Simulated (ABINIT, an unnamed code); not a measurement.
# Excitons of RbCaH3 (Pm-3m): kernels and approximations, part 2 of 3

Aim: the absorption spectrum of RbCaH3 (Pm-3m) with electron-hole interaction, and what each part of the kernel does.

ABINIT 10.8.3.22 (patched build) and the unnamed code; LDA and many-body steps on it, plane waves. Known limits of the many-body steps: not at the basis limit; no spin-orbit coupling; coarse k mesh; bindings not settled in the k mesh.

So far. Step 5 (Excitons): The lowest state lies at 4.261 eV, 1.088 eV under the direct gap. Step 6 (Triplet (no exchange term)): The lowest triplet lies at 4.079 eV; without spin-orbit coupling triplets are dark, so no spectrum is read.

## Step 7: Beyond Tamm-Dancoff

Level of this step: Bethe-Salpeter equation on LDA with a scissors shift, plane waves, norm-conserving pseudopotentials (ABINIT).

Input file run.abi:

```
acell 3*1.0 Angstrom
rprim 
  4.547000000000 0.000000000000 0.000000000000
  0.000000000000 4.547000000000 0.000000000000
  0.000000000000 0.000000000000 4.547000000000
ntypat 3
znucl 37 20 1
natom 5
typat 1 2 3 3 3
xred 
  0.000000000000 0.000000000000 0.000000000000
  0.500000000000 0.500000000000 0.500000000000
  0.000000000000 0.500000000000 0.500000000000
  0.500000000000 0.000000000000 0.500000000000
  0.500000000000 0.500000000000 0.000000000000
pp_dirpath "pseudos"
pseudos "Rb.upf, Ca.upf, H.upf"
ecut 31
ngkpt 2 2 2
nshiftk 1
shiftk 0 0 0
kptopt 1
chksymbreak 0
istwfk *1
occopt 1
irdwfk 1
optdriver 99
bs_calctype 1
mbpt_sciss 2.417 eV
bs_loband 9
nband 15
bs_exchange_term 1
bs_coulomb_term 11
bs_coupling 1
bs_algorithm 1
bs_freq_mesh 0 9 0.05 eV
zcut 0.15 eV
ecuteps 3.6
ecutwfn 15.5
inclvkb 2
irdscr 1
indata_prefix "in"
outdata_prefix "out"
tmpdata_prefix "tmp"
```

Command:

```sh
$ abinit run.abi > log
```

Numbers of over 12 decimals in the logs are rounded to 6 here.

The program printed:

```text
.Version 10.8.3.22 of ABINIT. v10.8.2 released Aug 2026.

 Symmetries : space group Pm -3 m (#221); Bravais cP (primitive cubic)
[... echo of the input left out ...]
== DATASET  1 ==================================================================
-   mpi_nproc: 1, omp_nthreads: -1 (-1 if OMP is not activated)

--- !DatasetInfo
iteration_state: {dtset: 1, }
dimensions: {natom: 5, nkpt: 4, mband: 15, nsppol: 1, nspinor: 1, nspden: 1, mpw: 1856, }
cutoff_energies: {ecut:  15.5, pawecutdg:  -1.0, }
electrons: {nelect:   2.20000000E+01, charge:   0.00000000E+00, occopt:   1.00000000E+00, tsmear:   1.00000000E-02, }

 Exciton: Calculation of dielectric properties by solving the Bethe-Salpeter equation
 in frequency domain and reciprocal space on a transitions basis set.
 Based on a program developed by L. Reining, V. Olevano, F. Sottile,
 S. Albrecht, and G. Onida. Incorporated in ABINIT by M. Giantomassi.

.Using double precision arithmetic ; gwpc =  8

[... cell and pseudopotentials left out ...]
--------------------------------------------------------------------------------

 ==== K-mesh for the wavefunctions ====
 Number of points in the irreducible wedge :     4
[... list of points left out ...]
 Together with 48 symmetry operations and time-reversal symmetry
 yields     8 points in the full Brillouin Zone.

 ==== Q-mesh for the screening function ====
 Number of points in the irreducible wedge :     4
[... list of points left out ...]
 Together with 48 symmetry operations and time-reversal symmetry
 yields     8 points in the full Brillouin Zone.

 vcoul_init : cutoff-mode = AUXILIARY_FUNCTION
 q-points for optical limit:   1
     1)      0.000010    0.000020    0.000030
 setmesh: FFT mesh size selected  =    24x   24x   24
[...]
q = (  0.000000  1.367552  0.000000) [r.l.u.]
 q = (  0.000000  0.000000  1.367552) [r.l.u.]
 q = (  1.367552  0.000000  0.000000) [r.l.u.]
 q = (  0.000000  1.367552  0.000000) [r.l.u.]
 q = (  0.000000  0.000000  1.367552) [r.l.u.]
 Number of electrons calculated from density =   21.9963; Expected =   22.0000
 average of density, n =  0.034672
 r_s =    1.9024
 omega_plasma =   17.9616 [eV]

. Writing resonant excitonic Hamiltonian on file out_BSR; file size=   0.00 [Gb].
. Writing coupling excitonic Hamiltonian on file out_BSC; file size=   0.00 [Gb].
. Direct diagonalization of the full excitonic Hamiltonian, Matrix size= 192
. Using LAPACK sequential version to solve FHv = ev with H positive definite.
 First excitonic eigenvalue:    4.27 [eV].
 Last  excitonic eigenvalue:   11.57 [eV].

 GW  direct gap       5.35  0.00 [eV]
 EXC direct gap       4.27  0.00 [eV]
 EXC binding energy   1.08  0.00 [eV]

 Excitonic eigenvalues up to the GW energy gap [eV]
 97 (  4.27  0.00)
 98 (  4.27  0.00)
 99 (  4.27  0.00)
100 (  4.33  0.00)
101 (  4.33  0.00)
102 (  4.33  0.00)

 Macroscopic dielectric function:
 omega [eV] <KS_RPA_nlf>  <GW_RPA_nlf>  <BSE>
   0.0000   3.0146   0.0000   2.2396   0.0000   2.5282   0.0000
   0.0500   3.0150   0.0024   2.2396   0.0005   2.5283   0.0009
   0.1000   3.0161   0.0048   2.2399   0.0009   2.5288   0.0019
[...]
0.4000   3.0402   0.0197   2.2446   0.0038   2.5382   0.0076
   0.4500   3.0471   0.0224   2.2459   0.0043   2.5409   0.0086

 Writing KS-RPA macroscopic dielectric function without local fields to file: out_RPA_NLF_MDF
 Writing GW-RPA macroscopic dielectric function without local fields to file: out_GW_NLF_MDF
 Writing EXC Macroscopic dielectric function to file: out_EXC_MDF

== END DATASET(S) ==============================================================
================================================================================

 -outvars: echo values of variables after computation  --------
           etotal      0.0000000000E+00
            nband          15
             nkpt           4
          spgroup         221
 [... the other variables as echoed above ...]

 Calculation completed.
```

This step gave:

```yaml
direct_gap_of_the_transition_levels: 5.349 eV
transitions_in_the_window: 96
lowest_state: 4.27 eV
binding_of_the_lowest_state_below_the_direct_gap: 1.079 eV
coulomb_term_of_one_mesh_cell: 1.184 eV
```

The binding is 0.91 times the screened Coulomb term of one mesh cell (1.18 eV), so it is not shown settled.

The lowest state lies at 4.270 eV, 1.079 eV under the direct gap.

The ε₂ has structure finer than the step of the table below, so its rows give means over 0.25 eV, whole bins alone (the curve runs from 0 to 9 eV). Peaks (eV: height): BSE 4.350: 13.2, 6.850: 7.50; no electron-hole interaction 5.350: 10.9, 8.050: 8.09; Kohn-Sham, no shift 2.950: 10.8, 5.650: 8.03, 6.750: 3.16.

Mean over the three Cartesian directions of q; broadening 0.15 eV; transition window only. Limits: finite bands, cutoff and mesh; no spin-orbit coupling; coarse k mesh; exciton not shown settled in the k mesh. ε₂ against photon energy; means over each step:

```tsv
photon energy (eV)	BSE	no electron-hole interaction	Kohn-Sham, no shift
0.25	0.00474	0.00235	0.0121
0.50	0.00963	0.00477	0.0252
0.75	0.0149	0.00728	0.0404
1.00	0.0207	0.00996	0.0595
1.25	0.0274	0.0129	0.0852
1.50	0.0354	0.0161	0.123
1.75	0.0451	0.0198	0.184
2.00	0.0576	0.0241	0.295
2.25	0.0740	0.0292	0.543
2.50	0.0969	0.0354	1.30
2.75	0.130	0.0432	5.02
3.00	0.183	0.0532	8.23
3.25	0.274	0.0665	2.31
3.50	0.455	0.0849	0.858
3.75	0.903	0.112	0.540
4.00	2.57	0.154	0.556
4.25	9.71	0.225	1.17
4.50	6.69	0.366	1.80
4.75	1.75	0.707	2.08
5.00	0.807	1.93	1.67
5.25	0.598	7.49	1.75
5.50	0.807	5.97	5.43
5.75	1.99	1.55	6.35
6.00	1.61	0.705	2.28
6.25	1.85	0.519	1.01
6.50	2.02	0.655	1.30
6.75	5.48	1.57	2.63
7.00	4.13	1.70	1.05
7.25	1.92	2.22	0.479
7.50	0.941	1.44	0.650
7.75	0.581	2.44	0.440
8.00	0.947	6.85	0.172
8.25	1.28	4.87	0.104
8.50	0.439	1.59	0.0751
8.75	0.305	0.954	0.0584
```

## Step 8: RPA with local fields (no direct term)

run.abi: that of step 7 with these lines changed.

```diff
@@ -30,8 +30,8 @@
 bs_loband 9
-nband 15
+nband 19
 bs_exchange_term 1
-bs_coulomb_term 11
-bs_coupling 1
-bs_algorithm 1
-bs_freq_mesh 0 9 0.05 eV
+bs_coulomb_term 0
+bs_coupling 0
+bs_algorithm 2
+bs_freq_mesh 0 11 0.1 eV
 zcut 0.15 eV
@@ -41,2 +41,4 @@
 irdscr 1
+bs_haydock_niter 300
+bs_haydock_tol -0.02 0
 indata_prefix "in"
```

Command:

```sh
$ abinit run.abi > log
```

The program printed:

```text
.Version 10.8.3.22 of ABINIT. v10.8.2 released Aug 2026.

 Symmetries : space group Pm -3 m (#221); Bravais cP (primitive cubic)
[... echo of the input left out ...]
== DATASET  1 ==================================================================
-   mpi_nproc: 1, omp_nthreads: -1 (-1 if OMP is not activated)

--- !DatasetInfo
iteration_state: {dtset: 1, }
dimensions: {natom: 5, nkpt: 4, mband: 19, nsppol: 1, nspinor: 1, nspden: 1, mpw: 1856, }
cutoff_energies: {ecut:  15.5, pawecutdg:  -1.0, }
[...]
0.1000   3.6450   0.0052   2.7042   0.0011   2.6117   0.0010
   0.2000   3.6502   0.0105   2.7053   0.0022   2.6127   0.0019
[...]
0.8000   3.7600   0.0471   2.7277   0.0091   2.6320   0.0079
   0.9000   3.7936   0.0549   2.7341   0.0104   2.6376   0.0089

== END DATASET(S) ==============================================================
================================================================================

 -outvars: echo values of variables after computation  --------
           etotal      0.0000000000E+00
            nband          19
             nkpt           4
          spgroup         221
 [... the other variables as echoed above ...]

 Calculation completed.
```

This step gave:

```
direct gap of the transition levels : 5.349 eV
transitions in the window           : 192
```

The ε₂ has structure finer than the step of the table below, so its rows give means over 0.25 eV, whole bins alone (the curve runs from 0 to 10.9 eV). Peaks (eV: height): BSE 5.500: 8.71, 7.400: 3.70, 8.200: 5.38, 9.000: 5.90, 9.400: 9.70, 10.100: 5.17; no electron-hole interaction 5.300: 9.91, 8.100: 8.20, 8.800: 8.14, 10.000: 2.69; Kohn-Sham, no shift 2.900: 10.5, 5.600: 8.29, 6.400: 8.18, 7.600: 2.70.

Mean over the three Cartesian directions of q; broadening 0.15 eV; transition window only. Limits: finite bands, cutoff and mesh; no spin-orbit coupling; coarse k mesh. ε₂ against photon energy; means over each step:

```tsv
photon energy (eV)	BSE	no electron-hole interaction	Kohn-Sham, no shift
0.25	0.00240	0.00275	0.0132
0.50	0.00480	0.00558	0.0274
0.75	0.00735	0.00851	0.0437
1.00	0.0100	0.0116	0.0640
1.25	0.0129	0.0150	0.0910
1.50	0.0160	0.0187	0.130
1.75	0.0196	0.0229	0.193
2.00	0.0236	0.0278	0.308
2.25	0.0283	0.0335	0.562
2.50	0.0340	0.0403	1.36
2.75	0.0408	0.0487	5.17
3.00	0.0494	0.0594	7.93
3.25	0.0605	0.0735	2.43
3.50	0.0755	0.0930	0.906
3.75	0.0966	0.121	0.579
4.00	0.128	0.164	0.609
4.25	0.180	0.238	1.24
4.50	0.275	0.383	1.85
4.75	0.483	0.734	2.14
5.00	1.12	2.05	1.82
5.25	4.14	7.33	2.00
5.50	7.25	5.99	5.68
5.75	2.37	1.63	6.89
6.00	0.848	0.749	4.30
6.25	0.525	0.562	6.59
6.50	0.525	0.721	6.66
6.75	0.984	1.60	4.19
7.00	1.50	1.81	1.81
7.25	2.44	2.26	1.15
7.50	2.56	1.63	2.06
7.75	1.33	2.76	2.47
8.00	2.45	7.04	1.95
8.25	4.42	5.75	0.815
8.50	2.63	4.62	0.370
8.75	3.77	7.33	0.269
9.00	5.43	5.72	0.327
9.25	6.34	3.38	0.835
9.50	6.77	1.39	0.954
9.75	2.89	1.31	0.315
10.00	4.09	2.37	0.174
10.25	3.69	2.40	0.106
10.50	2.20	1.55	0.0713
10.75	0.956	0.594	0.0552
```

## Step 9: Dielectric constant by perturbation theory

This step: unnamed code; DFT, LDA, linear response to an electric field, plane waves, PAW.

The response to a uniform field gives ε∞, a yardstick for the screening that GW builds on its mesh.

Input file input.yaml:

```yaml
crystal:
  lattice:
    - [4.547, 0.0, 0.0]
    - [0.0, 4.547, 0.0]
    - [0.0, 0.0, 4.547]
  atoms:
    - { symbol: Rb, position: [0.0, 0.0, 0.0] }
    - { symbol: Ca, position: [0.5, 0.5, 0.5] }
    - { symbol: H, position: [0.0, 0.5, 0.5] }
    - { symbol: H, position: [0.5, 0.0, 0.5] }
    - { symbol: H, position: [0.5, 0.5, 0.0] }
kpoints:
  mp_grid: { grid: [6, 6, 6] }
hamiltonian:
  xc: lda
scf:
  occupations: { method: fixed }
dielectric: {}
```

Command:

```sh
$ dft run input.yaml --threads 1 --pin off --max-ram 1382MiB --backend cpu --events-out ev --progress --plain --runs-dir out
```

The program printed:

```text
Engine: dft, aarch64-unknown-linux-gnu
Pseudopotentials: kind: paw
Pseudopotential: Rb, paw, valence charge 9, recommended cutoff 420 eV (normal), Rb.paw
Pseudopotential: Ca, paw, valence charge 10, recommended cutoff 420 eV (normal), Ca.paw
Pseudopotential: H, paw, valence charge 1, recommended cutoff 420 eV (normal), H.paw
Functional definition: SPW92
  exchange = slater_x
  correlation = pw_c
[...]
site 2:
[...]
site 3:
[...]
0.00000   -0.00000   -0.86800
    site 4:
        -0.86800   -0.00000    0.00000
         0.00000   -0.86800    0.00000
         0.00000   -0.00000   -1.13772
  Z* charge neutrality: 3.614e-4 e pre-enforcement
  solved inside a basis spanned on kpoints, on 6×6×6 k-points, its susceptibility summed on 10×10×10: ε∞ is read to err by 7.0e-3, Z* by 1.1e-2 e (field_mesh: kpoints solves on kpoints); Z* is corrected for what the basis lacks
[key lines of the parts left out:]
SCF converged after 7 iterations
Free energy (F): -4992.287477 eV
Fermi energy:    1.816805 eV
```

Wall time 45 s (1 thread); peak memory 0.49 GiB.

The field response gives a mean ε∞ of 3.33, which the model screening below takes as its input.

## Step 10: Model screening

This step: ABINIT 10.8.3.22 (patched build); Bethe-Salpeter equation on LDA with a scissors shift, plane waves, norm-conserving pseudopotentials.

run.abi: that of step 8 with these lines changed.

```diff
@@ -32,3 +32,3 @@
 bs_exchange_term 1
-bs_coulomb_term 0
+bs_coulomb_term 21
 bs_coupling 0
@@ -40,3 +40,4 @@
 inclvkb 2
-irdscr 1
+mdf_epsinf 3.33
+irdden 1
 bs_haydock_niter 300
```

Command:

```sh
$ abinit run.abi > log
```

The program printed:

```text
.Version 10.8.3.22 of ABINIT. v10.8.2 released Aug 2026.

 Symmetries : space group Pm -3 m (#221); Bravais cP (primitive cubic)
[... echo of the input left out ...]
== DATASET  1 ==================================================================
-   mpi_nproc: 1, omp_nthreads: -1 (-1 if OMP is not activated)

--- !DatasetInfo
iteration_state: {dtset: 1, }
dimensions: {natom: 5, nkpt: 4, mband: 19, nsppol: 1, nspinor: 1, nspden: 1, mpw: 1856, }
cutoff_energies: {ecut:  15.5, pawecutdg:  -1.0, }
[...]
0.1000   3.6450   0.0052   2.7042   0.0011   3.2002   0.0024
   0.2000   3.6502   0.0105   2.7053   0.0022   3.2026   0.0049
[...]
0.8000   3.7600   0.0471   2.7277   0.0091   3.2526   0.0206
   0.9000   3.7936   0.0549   2.7341   0.0104   3.2673   0.0236

== END DATASET(S) ==============================================================
================================================================================

 -outvars: echo values of variables after computation  --------
           etotal      0.0000000000E+00
            nband          19
             nkpt           4
          spgroup         221
 [... the other variables as echoed above ...]

 Calculation completed.
```

This step gave:

```yaml
direct_gap_of_the_transition_levels: 5.349 eV
transitions_in_the_window: 192
coulomb_term_of_one_mesh_cell: 1.349 eV
```

## Step 11: Empty states on the mesh, 4×4×4 mesh, 28 bands

This step: DFT, LDA, plane waves, norm-conserving pseudopotentials.

run.abi: that of step 10 with these lines changed.

```diff
@@ -18,28 +18,15 @@
 ecut 31
-ngkpt 2 2 2
+ngkpt 4 4 4
 nshiftk 1
-shiftk 0 0 0
-kptopt 1
+shiftk 0.11 0.21 0.31
+kptopt 3
 chksymbreak 0
+iscf -2
+irdden 1
 istwfk *1
-occopt 1
-irdwfk 1
-optdriver 99
-bs_calctype 1
-mbpt_sciss 2.417 eV
-bs_loband 9
-nband 19
-bs_exchange_term 1
-bs_coulomb_term 21
-bs_coupling 0
-bs_algorithm 2
-bs_freq_mesh 0 11 0.1 eV
-zcut 0.15 eV
-ecuteps 3.6
-ecutwfn 15.5
-inclvkb 2
-mdf_epsinf 3.33
-irdden 1
-bs_haydock_niter 300
-bs_haydock_tol -0.02 0
+nband 28
+nbdbuf 4
+tolwfr 1e-09
+nstep 60
+prtvol 0
 indata_prefix "in"
```

Command:

```sh
$ abinit run.abi > log
```

The program printed:

```text
.Version 10.8.3.22 of ABINIT. v10.8.2 released Aug 2026.

 Symmetries : space group Pm -3 m (#221); Bravais cP (primitive cubic)
[... echo of the input left out ...]
== DATASET  1 ==================================================================
-   mpi_nproc: 1, omp_nthreads: -1 (-1 if OMP is not activated)

--- !DatasetInfo
iteration_state: {dtset: 1, }
dimensions: {natom: 5, nkpt: 64, mband: 28, nsppol: 1, nspinor: 1, nspden: 1, mpw: 5247, }
cutoff_energies: {ecut:  31.0, pawecutdg:  -1.0, }
[...]
-0.10669   -0.01939   -0.01927    0.20768    0.20791    0.21080    0.24151    0.25213
   0.25344    0.26029    0.26868    0.32132    0.35302    0.35332    0.35408    0.35901
   0.36392    0.42996    0.43787    0.44339
 prteigrs : prtvol=0 or 1, do not print more k-points.

== END DATASET(S) ==============================================================
================================================================================

 -outvars: echo values of variables after computation  --------
            nband          28
             nkpt          64
          spgroup         221
 [... the other variables as echoed above ...]

 Calculation completed.
```

Numbers from this step:

```yaml
gap: 3.071 eV
k_of_the_valence_top: -0.4725, -0.4475, 0.0775
k_of_the_conduction_bottom: -0.4725, -0.4475, 0.0775
least_direct_gap: 3.071 eV
k_points_computed: 64
lowest_point_of_the_top_converged_band_above_the_valence_top: 9.769 eV
```

On this mesh the gap is 3.071 eV.

## Step 12: Denser, shifted k mesh (4×4×4)

This step: Bethe-Salpeter equation on LDA with a scissors shift, plane waves, norm-conserving pseudopotentials.

run.abi: that of step 11 with these lines changed.

```diff
@@ -23,10 +23,23 @@
 chksymbreak 0
-iscf -2
+istwfk *1
+occopt 1
+irdwfk 1
+optdriver 99
+bs_calctype 1
+mbpt_sciss 2.417 eV
+bs_loband 9
+nband 19
+bs_exchange_term 1
+bs_coulomb_term 21
+bs_coupling 0
+bs_algorithm 2
+bs_freq_mesh 0 11 0.1 eV
+zcut 0.15 eV
+ecuteps 3
+ecutwfn 15.5
+inclvkb 2
+mdf_epsinf 3.33
 irdden 1
-istwfk *1
-nband 28
-nbdbuf 4
-tolwfr 1e-09
-nstep 60
-prtvol 0
+bs_haydock_niter 300
+bs_haydock_tol -0.02 0
 indata_prefix "in"
```

Command:

```sh
$ abinit run.abi > log
```

The program printed:

```text
.Version 10.8.3.22 of ABINIT. v10.8.2 released Aug 2026.

 Symmetries : space group Pm -3 m (#221); Bravais cP (primitive cubic)
[... echo of the input left out ...]
== DATASET  1 ==================================================================
-   mpi_nproc: 1, omp_nthreads: -1 (-1 if OMP is not activated)

--- !DatasetInfo
iteration_state: {dtset: 1, }
dimensions: {natom: 5, nkpt: 64, mband: 19, nsppol: 1, nspinor: 1, nspden: 1, mpw: 1863, }
cutoff_energies: {ecut:  15.5, pawecutdg:  -1.0, }
[...]
0.1000   2.8905   0.0023   2.2987   0.0007   2.6365   0.0013
   0.2000   2.8928   0.0046   2.2994   0.0013   2.6379   0.0027
[...]
0.8000   2.9401   0.0197   2.3126   0.0054   2.6650   0.0111
   0.9000   2.9541   0.0226   2.3164   0.0061   2.6729   0.0126

== END DATASET(S) ==============================================================
================================================================================

 -outvars: echo values of variables after computation  --------
           etotal      0.0000000000E+00
            nband          19
             nkpt          64
          spgroup         221
 [... the other variables as echoed above ...]

 Calculation completed.
```

This step gave:

* direct gap of the transition levels: 5.488 eV
* transitions in the window: 1536
* Coulomb term of one mesh cell: 0.6745 eV

The ε₂ has structure finer than the step of the table below, so its rows give means over 0.5 eV, whole bins alone (the curve runs from 0 to 10.9 eV). Peaks (eV: height): BSE 4.80: 4.72, 5.50: 4.76, 7.20: 7.03; no electron-hole interaction 8.90: 6.04; Kohn-Sham, no shift 6.50: 6.01.

Mean over the three Cartesian directions of q; broadening 0.15 eV; transition window only. Limits: finite bands, cutoff and mesh; no spin-orbit coupling; exciton not shown settled in the k mesh. Table of ε₂ by photon energy; means over each step:

```tsv
photon energy (eV)	BSE	no electron-hole interaction	Kohn-Sham, no shift
0.5	0.00680	0.00332	0.0119
1.0	0.0143	0.00683	0.0259
1.5	0.0233	0.0108	0.0459
2.0	0.0352	0.0155	0.0819
2.5	0.0526	0.0214	0.187
3.0	0.0812	0.0294	0.911
3.5	0.138	0.0412	1.53
4.0	0.297	0.0606	2.48
4.5	1.51	0.1000	2.59
5.0	3.95	0.239	2.55
5.5	4.34	1.06	2.61
6.0	3.26	1.70	4.47
6.5	2.56	2.50	5.61
7.0	4.63	2.68	3.29
7.5	4.71	2.45	2.15
8.0	1.96	2.85	1.41
8.5	1.29	4.78	1.02
9.0	1.17	5.41	0.629
9.5	0.859	2.98	0.420
10.0	0.626	2.01	0.146
10.5	0.377	1.37	0.0701
```

[end of part 2 of 3]

[Paths, hosts, dates, memory and timing lines, banners, echoed tables and standing remarks are left out of the program output.]

[Logs are printed without paths, hosts, clocks, repeated set-up lines and the standing remarks that a program may print on its own settings, such as how far it seeks lower states.]

[Runs of the session that timed out or met a known fault of the program may be left out.]

[Hosts, paths, dates, database ids (printed as entryN), source tags and the programs' standing remarks are cut or masked in the printed files.]

[G0W0 gaps are taken among the corrected bands and points alone; a level outside them can change the order at an edge.]

[Where the unnamed code stands beside ABINIT at settings called matched, ABINIT's density can come from a denser mesh and the files from another edition; pairs whose starting gaps differed by over 0.03 eV were left out, so agreement reads better than it is.]
